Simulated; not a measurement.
# Lu_Al (−1) in a 54-atom cell of AlN (F-43m), part 2 of 2

Wanted: the geometry of Lu_Al at charge −1 in AlN (F-43m), and the states that it brings. We take a cell of 54 host atoms with 1 Al taken out and 1 Lu put in.

Plane-wave PAW DFT, r2SCAN; relaxation and single points of a defect supercell at fixed charge in a uniform background.

So far: Starting point; Relaxation, r2SCAN.

## 3. Single point

Level of this step: plane-wave PAW DFT, r2SCAN; single point of a charged defect supercell on the structure relaxed with r2SCAN; PAW set soft_1.

The relaxed structure is kept and the sampling changed to a 2×2×2 shifted mesh. This run also reports how far each state near the gap is spread, and the spin density at the nuclei.

The sampling is now a 2×2×2 shifted mesh.

qm1_M1.point/input.yaml

```yaml
crystal:
  checkpoint: "../qm1_M1.relax.run"
  host: checkpoint
total_charge: -1
basis:
  ecutwfc: 500
  xc_grid: 2
hamiltonian:
  xc: r2scan
  pseudopotentials: { kind: paw, paw: { folder: soft_1 } }
kpoints:
  mp_grid: { grid: [2, 2, 2], shift: [0.5, 0.5, 0.5] }
magnetization:
  spin_polarized: true
  initial_magnetization: 1
  spin_locking: { lock_magnetization: hard }
scf:
  occupations: { method: fermi_dirac, width: 0.01 }
  max_iter: 100
output:
  forces: true
  eigenvalues: true
  charged_corrections:
    epsilon: 4.64
    static_epsilon: 8.51
    defect_position: [0.333333, 0.666667, 0.666667]
  eigenstates: { localisation: true }
  populations: true
  efg: {}
  band_densities: [{ bands: [v1, v1] }, { bands: [c1, c1] }]
  write_density: true
  write_potential: true
  volumetric_format: npy
  elf: true
checkpoint:
  read: "../qm1_M1.relax.run"
  write: "../qm1_M1.point.run"
  compress: false
  write_wavefunctions: false
  write_every: 100000
```

Command:

```console
dft run input.yaml --threads 4 --pin off --max-ram 7536MiB --backend cpu --events-out ev --progress --plain --runs-dir out
```

Numbers of over 12 decimals in the logs are rounded to 6 here.

Log:

```text
[...]
crystal.checkpoint: the structure is that of <dir>, a `relax` run, at its step 10: its result, under r2scan at a charge of -1 e; 54 atoms read, 0 with a starting moment; crystal.structure_sha256 for this input is
Lu: projections on atomic orbitals take those of the free atom [Kr 4d10] 4f14 5s2 5p6 5d1 6s2, of charge +0.00 (hamiltonian.pseudopotentials.projection_atoms); the dataset's partial waves leave at most 4.6e-5 of an orbital's norm unspanned inside its sphere
Lu: output.efg is read without spin–orbit coupling, which moves field gradients at and beside such atoms by some per cent and up to a factor of two; PAW files take it under magnetization.noncollinear and magnetization.spin_orbit
[...]
Crystal: 54 atoms, lattice volume = 563.102 Å³
Basis set: ecut = 500 eV, 14331 PW (Γ), exchange–correlation on 144×144×144 points (8 copies of the dense FFT grid, shifted against one another)
Bands: 174, of which v1, the nominal top of the filled ones, is band 120 counted from 1 (119 counted from 0)
Symmetry: 1 space group operations
[...]
k-points: 4 of 8 (time reversal used)
[...]
Stability of the state it starts from, as read at its close in the collinear treatment: not read, because the mixer in use, unlike msr1, does not test its closes by its own steps (another_mixer); its run was given moments
Starting moments: Σ|m| = 1 μB on 54 of 54 sites; this step starts from the density that it was given
[...]
SCF iter  12: F=-39258.752021 eV  HF=-39258.752021 eV  |F-HF|=3.35e-10  |Δ(HF+E_count)|=   2.68e-9  Δρ=4.22e-7 (↑4.20e-7 ↓4.22e-7)  dr2=2.28e-9  dr2_τ=3.63e-11  dr2_m=1.06e-10  M=1.000 μB ∫|m|=1.073 μB  ethr=8.79e-12  ⟨swp⟩=7.0  Hψ=6764  notcnv=0
SCF 1 converged in 12 iterations: F = -39258.752021 eV  dr2 = 2.28e-9
[...]
this state was not tested for a lower state beside it, because the mixer in use, unlike msr1, does not test its closes by its own steps (another_mixer; see scf.mixing.algorithm and scf.lower_state_search)
SCF converged after 12 iterations
Magnetization: 1.0000 μB (120.0000 up, 119.0000 down)
Absolute magnetization: 1.0756 μB (∫|ρ↑−ρ↓|, with the PAW one-centre terms)
[...]
Per-site moments (μB) at R_I (Å): [(0.000951014, 0.779558), (0.00163173, 0.782080), (0.000936926, 0.780088), [... 51 left out ...]
Free energy (F): -39258.752021 eV
[...]
Internal energy: -39258.752021 eV  (E = F + TS)
E sigma→0 (E₀):  -39258.752021 eV
Fermi energy:    11.306000 (↑ 11.477771, ↓ 9.505690) eV
[...]
--- Forces (eV/Å), atoms counted from 1 ---
  atom   1  Al     0.05914081     0.06626192     0.06730258
  atom   2  N     -0.03963588    -0.02443839    -0.02444927
  [... 15 atoms left out ...]
  atom  18  N     -0.13604299     0.08566878     0.08458023
  [... 10 atoms left out ...]
  atom  29  Al     0.00670130    -0.00895940     0.03329038
  atom  30  N     -0.10799289    -0.06654383     0.16292511
  atom  31  Al     0.06170873     0.06942400    -0.06147637
  [... 2 atoms left out ...]
  atom  34  N     -0.10810426     0.16364612    -0.06663254
  atom  35  Lu     0.36722586    -0.22309937    -0.22008070
  atom  36  N     -0.26965618    -0.00120855    -0.00201468
  [... 10 atoms left out ...]
  atom  47  Al    -0.24041990     0.29354850    -0.25227329
  [... 3 atoms left out ...]
  atom  51  Al    -0.24056721    -0.25161054     0.29323467
  [... 1 atom left out ...]
  atom  53  Al     0.26417564     0.27035264     0.27094903
  [... 1 atom left out ...]
  max |Σ_I F_I| component: 3.78e-3 eV/Å
--- PAW observables at the nuclei: V_zz in 10²¹ V/m², potentials from the cell's mean, atoms counted from 1 ---
  [... 34 lines on atoms farther from the defect left out ...]
  atom  18  N  V_zz =    -2.737559   η = 0.0198   by run symmetry: allowed
            electrostatic potential = -517.622079 V   contact ρ = 1411.355817 e/Å³   contact ρ_s (e/Å³): all electrons +0.046164, valence +0.059136
  [... 20 lines on atoms farther from the defect left out ...]
  atom  29  Al V_zz =    +0.811297   η = 0.6649   by run symmetry: allowed
[...]
atom  30  N  V_zz =    -2.982254   η = 0.0368   by run symmetry: allowed
[...]
atom  31  Al V_zz =    +0.830487   η = 0.6013   by run symmetry: allowed
[...]
atom  34  N  V_zz =    -2.979602   η = 0.0369   by run symmetry: allowed
[...]
atom  35  Lu V_zz =    -9.985381   η = 0.2392   by run symmetry: allowed
[...]
atom  36  N  V_zz =    -2.920195   η = 0.0210   by run symmetry: allowed
[...]
atom  47  Al V_zz =    -0.618246   η = 0.0694   by run symmetry: allowed
[...]
atom  51  Al V_zz =    -0.617571   η = 0.0722   by run symmetry: allowed
[...]
atom  53  Al V_zz =    -0.580725   η = 0.0079   by run symmetry: allowed
[...]
--- Charged-cell corrections in eV (Makov–Payne, q = -1.000 e, ε = 4.640 of the electrons, 8.510 with the ions) ---
[...]
E_corr1          = +0.542727  (monopole, q²α_M/2εL)
  F Makov-Payne    = n/a  (the rows are of the electrons' constant alone; dft place-levels tells what screens the charge)
[...]
--- Band table (eV; the first three rows and the last of 8) ---
[...]
[... further k-points left out ...]
--- Löwdin populations: 54 sites ---
  site symbol       q [e]    m [muB]
     0     Al      1.9026     0.0099
     1      N      6.0506     0.0030
  [... 15 atoms left out ...]
    17      N      5.9994     0.0213
  [... 10 atoms left out ...]
    28     Al      1.9011     0.0124
    29      N      5.9783     0.0086
    30     Al      1.9013     0.0130
  [... 2 atoms left out ...]
    33      N      5.9783     0.0086
    34     Lu     24.3111     0.1588
    35      N      5.9790     0.0076
  [... 10 atoms left out ...]
    46     Al      1.9540     0.0930
  [... 3 atoms left out ...]
    50     Al      1.9540     0.0930
  [... 1 atom left out ...]
    52     Al      1.9572     0.0970
  [... 1 atom left out ...]
  spilling = 0.007693 (of n_electrons = 239.000000)
--- Band densities, each state counted as filled ---
  window                                       electrons  max residual (eV)  cut levels
  bands: [v1, v1]                    1.000000 + 1.000000             3.9e-4           0
  bands: [c1, c1]                    1.000000 + 1.000000             4.5e-4           0
```

It took 81 s on 4 threads of Intel Xeon Platinum 8488C (Sapphire Rapids), shared host; peak memory 3.2 GiB; 5.1 min of CPU time.

The column dr2 measures how far the density is from self-consistency, as an energy; F and HF (Harris–Foulkes) agree once it is small.

Under r2SCAN at a 2×2×2 shifted mesh the largest force component on this structure is 0.37 eV/Å, so it isn't at rest in these settings.

From eigenstates.tsv, first k-point; energies on the run's zero. The participation number counts the atoms that a state is spread over, of 54; bands count from 0.

| spin | band | energy (eV) | occupation | participation | largest share on | share |
| --- | --- | --- | --- | --- | --- | --- |
| down | 113 | 6.896 | 1.00 | 27.5 | N42 | 0.07 |
| down | 114 | 7.028 | 1.00 | 33.1 | N38 | 0.05 |
| down | 115 | 7.068 | 1.00 | 29.5 | N46 | 0.06 |
| down | 116 | 7.265 | 1.00 | 6.1 | N36 | 0.36 |
| down | 117 | 7.419 | 1.00 | 8.2 | N18 | 0.28 |
| down | 118 | 7.459 | 1.00 | 7.1 | N30 | 0.24 |
| down | 119 | 12.148 | 0.00 | 43.0 | Lu35 | 0.07 |
| down | 120 | 12.294 | 0.00 | 47.2 | Lu35 | 0.05 |
| down | 121 | 12.299 | 0.00 | 45.5 | Lu35 | 0.06 |
| down | 122 | 12.471 | 0.00 | 53.0 | N10 | 0.02 |
| down | 123 | 12.900 | 0.00 | 41.4 | Lu35 | 0.08 |
| up | 114 | 7.018 | 1.00 | 33.1 | N38 | 0.05 |
| up | 115 | 7.058 | 1.00 | 30.1 | N46 | 0.06 |
| up | 116 | 7.246 | 1.00 | 6.0 | N36 | 0.36 |
| up | 117 | 7.382 | 1.00 | 9.0 | N18 | 0.25 |
| up | 118 | 7.447 | 1.00 | 7.2 | N30 | 0.24 |
| up | 119 | 11.130 | 1.00 | 14.8 | Lu35 | 0.13 |
| up | 120 | 12.191 | 0.00 | 43.8 | Lu35 | 0.07 |
| up | 121 | 12.235 | 0.00 | 44.9 | Lu35 | 0.07 |
| up | 122 | 12.373 | 0.00 | 48.1 | Al27 | 0.04 |
| up | 123 | 12.666 | 0.00 | 49.0 | Lu35 | 0.04 |
| up | 124 | 12.884 | 0.00 | 42.0 | Lu35 | 0.07 |

Under r2SCAN at the first k-point of a 2×2×2 shifted mesh, the highest filled state is spin up, spread over 15 of 54 atoms, and the lowest empty one, 1.02 eV above it, is spin down, spread over 43 of 54 atoms.

Löwdin populations of the atoms near the centre, and their excess over far atoms of the same element, which can also hold differences between inequivalent host sites (the log counts sites from 0):

```csv
atom,distance from the centre (Å),electrons,excess
Lu35,0.03,24.311,-
N36,2.11,5.979,-0.080
N30,2.11,5.978,-0.081
N34,2.11,5.978,-0.081
N18,2.12,5.999,-0.060
Al53,3.04,1.957,0.056
Al47,3.04,1.954,0.053
Al51,3.04,1.954,0.053
```

The atoms' spheres hold 0.19 of the 1 μB, none over 0.04 μB.

Isotropic hyperfine couplings from the contact spin densities (Fermi contact term with core polarisation, no dipolar part), the largest:

```csv
atom,isotope,distance from the centre (Å),contact spin density (e/Å³),A (MHz)
Lu35,175Lu,0.03,1.10,83.0
N46,14N,3.68,0.409,19.6
N48,14N,3.68,0.401,19.2
N52,14N,3.69,0.400,19.2
Al53,27Al,3.04,0.0887,15.3
Al47,27Al,3.04,0.0631,10.9
Al51,27Al,3.04,0.0631,10.9
Al9,27Al,5.34,0.0585,10.1
Al11,27Al,5.34,0.0465,8.0
Al15,27Al,5.34,0.0465,8.0
```

Spin density in the ac plane at fractional y = 0.667, through the centre, with atoms of Al and Lu within 0.45 Å of it.

Ten even steps from '0' (-0.005 e/Å³) to '9' (0.081 e/Å³), each cell a mean:
```
00000000000000000000000000
00000000000000000000000000
00000000000000000000000000
00000000000000000000000000
00000000000000000000000000
00000120010000000000000000
00000155110000000000000000
00000036310122210000000000
00000001010146652000000000
00000000110158985200000000
00000000110147996200000000
00000000000015896200000000
00000000000002576200100000
00000000000000133200110000
00000000000000001000000000
00000000000000000000000000
00000000000000000000000000
00000000000000000000000000
00000000000000000000000000
00000000000000000000000000
00000000000000000000000000
00000000000000000000000000
00000000000000000000000000
00000000000000000000000000
```
Columns run along a (9.3 Å), rows up along c (9.3 Å). Atoms in or near the plane, at fractional coordinates: Al at (0.99, 0.00), Al at (0.00, 0.33), Al at (0.99, 0.67), Al at (0.33, 0.00), Al at (0.33, 0.33), Lu at (0.34, 0.66), Al at (0.67, 0.00), Al at (0.67, 0.34), Al at (0.66, 0.66).

Electrostatic potential energy in the ac plane at fractional y = 0.667, through the centre, with atoms of Al and Lu within 0.45 Å of it. With pseudopotentials it is smooth inside the atoms' cores, unlike the true potential.

Values in eV, 13 rows by 16 columns, each cell a mean:
```
  4  -5   7   9   0   3  -2   2   9   3   1   3  -3   9   6  -1
  4   4   8   9   8   5   2   6  10  10   7   2   4   9  10   8
  6   2   8   4  -2   2   6   4   8   5   6   5  -2   7   4   3
  0   3   8  -2 -15 -15  -7   6   5  -4   2   0   3   5  -3   3
 10  -4   7   4 -12 -15 -15  -3   8  -1   9   6  -1   9   2   3
 -1  -1   7   9   4  -7 -11  -2   8   9   1  -2   0   9   9   4
  8   2   7   9   7   8   7   7   8   6   7   7   4   9   8   7
 -1   0   1   3  -4  -1   3   3   5  -4   0   0   1   4  -1  -3
 12  -3   8   5   0  14   0   5   8  -1  11   6   0   9   1   5
  0  -5   5   9   2   0  -3   2  10   7   0  -2  -1   9   9   0
  7   4   8   9   8   8   4   6  10   9  10   6   5   9   9   9
  3  -1   0   4  -3   0   1  -2   6  -1  -1   3  -3   4   0  -2
  5   0   7   3   0  11  -1   5   6  -3  10   2   3   8  -2   9
```
Columns run along a (9.3 Å; values clipped at the 3rd and 97th percentile), rows up along c (9.3 Å). Atoms in or near the plane, at fractional coordinates: Al at (0.99, 0.00), Al at (0.00, 0.33), Al at (0.99, 0.67), Al at (0.33, 0.00), Al at (0.33, 0.33), Lu at (0.34, 0.66), Al at (0.67, 0.00), Al at (0.67, 0.34), Al at (0.66, 0.66).

ELF in the ac plane at fractional y = 0.667, through the centre, with atoms of Al and Lu within 0.45 Å of it. It is the smooth field of the valence electrons, not physical close to the nuclei.

Values, 13 rows by 16 columns, each cell a mean:
```
0.14 0.17 0.29 0.30 0.14 0.11 0.14 0.23 0.27 0.18 0.10 0.12 0.19 0.27 0.20 0.12
0.73 0.71 0.41 0.09 0.14 0.53 0.74 0.64 0.29 0.11 0.48 0.75 0.68 0.33 0.11 0.44
0.75 0.79 0.65 0.16 0.30 0.31 0.64 0.78 0.71 0.29 0.42 0.79 0.79 0.75 0.35 0.35
0.37 0.74 0.65 0.28 0.78 0.76 0.45 0.51 0.71 0.37 0.10 0.57 0.79 0.80 0.60 0.05
0.05 0.21 0.36 0.15 0.66 0.79 0.81 0.33 0.35 0.30 0.06 0.07 0.35 0.49 0.40 0.05
0.56 0.56 0.32 0.09 0.14 0.43 0.52 0.27 0.26 0.46 0.35 0.48 0.48 0.22 0.09 0.26
0.74 0.81 0.74 0.43 0.18 0.43 0.54 0.49 0.43 0.42 0.45 0.70 0.80 0.68 0.28 0.31
0.53 0.80 0.80 0.76 0.20 0.33 0.75 0.78 0.75 0.33 0.15 0.61 0.79 0.81 0.63 0.10
0.08 0.40 0.63 0.63 0.16 0.07 0.28 0.64 0.68 0.37 0.05 0.11 0.51 0.65 0.55 0.05
0.30 0.31 0.22 0.16 0.15 0.25 0.29 0.24 0.21 0.15 0.24 0.39 0.32 0.19 0.15 0.16
0.74 0.81 0.65 0.27 0.21 0.65 0.81 0.72 0.37 0.13 0.49 0.79 0.78 0.53 0.17 0.33
0.68 0.80 0.80 0.70 0.19 0.50 0.80 0.79 0.77 0.33 0.33 0.77 0.79 0.81 0.52 0.17
0.18 0.63 0.75 0.74 0.19 0.10 0.45 0.74 0.76 0.40 0.06 0.31 0.71 0.75 0.57 0.04
```
Columns run along a (9.3 Å), rows up along c (9.3 Å). Atoms in or near the plane, at fractional coordinates: Al at (0.99, 0.00), Al at (0.00, 0.33), Al at (0.99, 0.67), Al at (0.33, 0.00), Al at (0.33, 0.33), Lu at (0.34, 0.66), Al at (0.67, 0.00), Al at (0.67, 0.34), Al at (0.66, 0.66).

From the caveats of place-levels on the r2SCAN run of this state at a 2×2×2 shifted mesh, each cut to its opening words:

- charge −1 (1 μB): it parts from the run at its places by a charge that spreads by about 1.6 Å along one vector (1.3 Å or more is wide), by its potential at epsilon 4.64, taken [...]
- charge −1 (1 μB): a band-filling correction moves a carrier to the host's band edge, which changes its energy by -0.055 eV
- charge −1 (1 μB): its alignment with the host at atomic sites is doubtful: the mean over the far sites moves by +0.2127 eV from their farther parts to their nearer, more than [...]
- charge −1 (1 μB): the host's ions (past the first shell or, of a walk that freed a part, those that it held) aren't shown at rest: they stand up to 0.071 Å off their sites, 0.89 [...]
- charge −1 (1 μB): flagged: stability check not made

## 4. Outcome

* charge: −1
* total moment: 1.00 μB, locked in the input
* energy gained in the first finished relaxation of this state as set up: 4.00 eV, from the randomly displaced start
* largest displacement from the ideal sites: 0.22 Å
* neighbours of Lu35: N 2.10, N 2.10, N 2.10, N 2.15, Al 3.01, Al 3.01, Al 3.02 Å
* move of Lu35 off its site: 0.03 Å
* highest filled state at the first k-point: spin up, spread over 15 of 54 atoms
* lowest empty state at the first k-point: 1.02 eV above it, spin down, spread over 43 of 54 atoms

In words: At charge −1 the cell relaxes by 4.00 eV from its start (a figure that depends in part on that start) in its first finished relaxation; after the last one (r2SCAN) atoms stand up to 0.22 Å from the ideal sites; at the first k-point the highest filled state is spread over 15 of 54 atoms and the lowest empty one lies 1.02 eV above it. place-levels (r2SCAN) holds charge −1 at 1 μB, and puts (0/−1) at 4.57 eV (with band filling) above the valence top, with a gap of 3.92 eV. The energy fell by 4.002 eV from the randomly displaced start; against the sites as typed, N18 ends farthest off, by 0.22 Å, once the mean shift is taken out. Against a neutral run at the same places, place-levels reads the difference in charge as wide (1.57 Å where it is widest against the cell, wide from 1.31 Å); the carrier so read can be that of either run. Under r2SCAN at a 2×2×2 shifted mesh, the place-levels run that reads this state adds a band-filling term of -0.06 eV, which it does where it finds carriers beyond a band edge of the host. Under r2SCAN the spin or a carrier reads as spread out; as far as it is, those hyperfine couplings shrink as the cell grows and aren't those of a centre alone. What this leaves open: r2SCAN makes the gap too small and tends to spread out bound carriers; spin–orbit coupling, which can matter with heavy atoms, is left out; force components of up to 0.37 eV/Å remain in a run at the final settings.

[Logs are printed without paths, hosts, clocks, repeated set-up lines and the standing remarks that a program may print on its own settings, such as how far it seeks lower states.]

[Hosts, paths, dates, database ids (printed as entryN), source tags and the programs' standing remarks are cut or masked in the printed files.]

[A defect's name tells the site on which it was built; relaxed atoms can leave that site.]

[For some hosts the program warned that the k-mesh of the response run may be too coarse for force constants and the static dielectric constant; such warnings are not shown here.]
